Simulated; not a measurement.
## Glassy NaFeSi2O6 (120 atoms): a reference run and its variants

Density of this cell: 2.76 g/cm³. The cell holds 120 atoms: 12 Fe, 12 Na, 72 O and 24 Si. Its edges and angles: a = 11.856 Å, b = 11.856 Å, c = 11.856 Å, α = 90.0°, β = 90.0°, γ = 90.0°. 120 atoms (12 Fe, 12 Na, 72 O, 24 Si) placed at random at 2.76 g/cm³, melted at 4500 K for 20 ps at fixed volume with the Morse and Coulomb pair potential with partial charges (Pedone, Malavasi, Menziani, Cormack and Segre, J. Phys. Chem. B 110, 11780 (2006)). Quenched from 4500 K to 300 K at 20 K/ps and fixed volume, held 5 ps. The starting density is a measured one.

Geometry: as built.

Reference run: Kohn-Sham DFT, PBE, PAW (set soft_2), plane waves, cutoff 420 eV, Γ point, gaussian smearing of 0.05 eV, spin polarised, started with 9 moments up and 3 down in a pattern of our own, ending at 29.5 μB in the cell.

```
r.m.s. force component                           : 1.337 eV/Å
pressure                                         : 3.711 GPa
gap (highest filled to lowest empty level) : 0.0466 eV
SCF cycles                                       : 33
time                                             : 10 s on 1 × NVIDIA H100 80GB HBM3 with 6 threads of AMD EPYC 7R13 (Zen 3), shared host
```

In doubt: the hybrid run may have settled on a false gap or state (in some of the runs), so the values of those runs are not to be relied on; where a d or f shell is part filled, a hybrid can land on a higher state (in some of the runs), so the values of those runs are not to be relied on; on Fe and Co compounds r2SCAN can change the orbital order between nearby geometries, unless the shell is half filled (in some of the runs), which bears on forces and vibrations.

**Question.** The same geometry is run again with each of these changes. How far do the results move, and how long does each run take?
- functional HSE06
- functional r2SCAN (500 eV)
- functional LDA
- functional PBE0
- functional PBEsol
- functional B3LYP

Each row is set against the plane-wave reference (Kohn-Sham DFT, PBE, PAW (set soft_2), plane waves; r.m.s. force component 1.34 eV/Å). Times are for 1 × NVIDIA H100 80GB HBM3 with 6 threads of AMD EPYC 7R13 (Zen 3), shared host. The reference's time includes grids, which some other runs skip.

| run | Δ force, r.m.s. (meV/Å) | share of r.m.s. force (%) | Δ pressure (GPa) | cycles | time | host memory (GiB) | planned on the GPU (GiB) | moment (μB) |
| --- | --- | --- | --- | --- | --- | --- | --- | --- |
| reference | - | - | - | 33 | 10 s | 1.4 | 8.5 | 29.5 |
| functional HSE06 | 212 | 15.8 | -4.41 | 98 | 2.3 min | 6.5 | 9.2 | 30.0 |
| functional r2SCAN (500 eV) | 169 | 12.6 | -4.28 | 21 | 17 s | 1.8 | 8.9 | 30.0 |
| functional LDA | 179 | 13.4 | -7.15 | 51 | 12 s | 1.3 | 8.5 | 29.3 |
| functional PBE0 | 214 | 16.0 | -4.52 | 108 | 2.3 min | 6.5 | 9.2 | 30.0 |
| functional PBEsol | 75.7 | 5.66 | -3.05 | 36 | 6.7 s | 1.4 | 8.5 | 29.5 |
| functional B3LYP | 198 | 14.8 | -2.55 | 93 | 2.4 min | 6.5 | 9.2 | 30.0 |

Among the changes of functional, dispersion, potentials or spin set against this reference that can be judged, functional LDA moves the forces most, by 179 meV/Å r.m.s. (13 %). Left aside, for changing more than the model or being in doubt: functional HSE06 (212 meV/Å), functional r2SCAN (500 eV) (169 meV/Å), functional PBE0 (214 meV/Å) and functional B3LYP (198 meV/Å). In the spin-polarised runs the search for a state of lower energy was switched off. The run was spin polarised, started with 9 moments up and 3 down in a pattern of our own, ending at 29.5 μB in the cell; that starting order needn't be the real material's, and it bears on forces, charges and levels. Without a Hubbard term or exact exchange, open shells on Fe are likely too delocalised.

[Logs are printed without paths, hosts, clocks, repeated set-up lines and the standing remarks that a program may print on its own settings, such as how far it seeks lower states.]

[Hosts, paths, dates, database ids (printed as entryN), source tags and the programs' standing remarks are cut or masked in the printed files.]
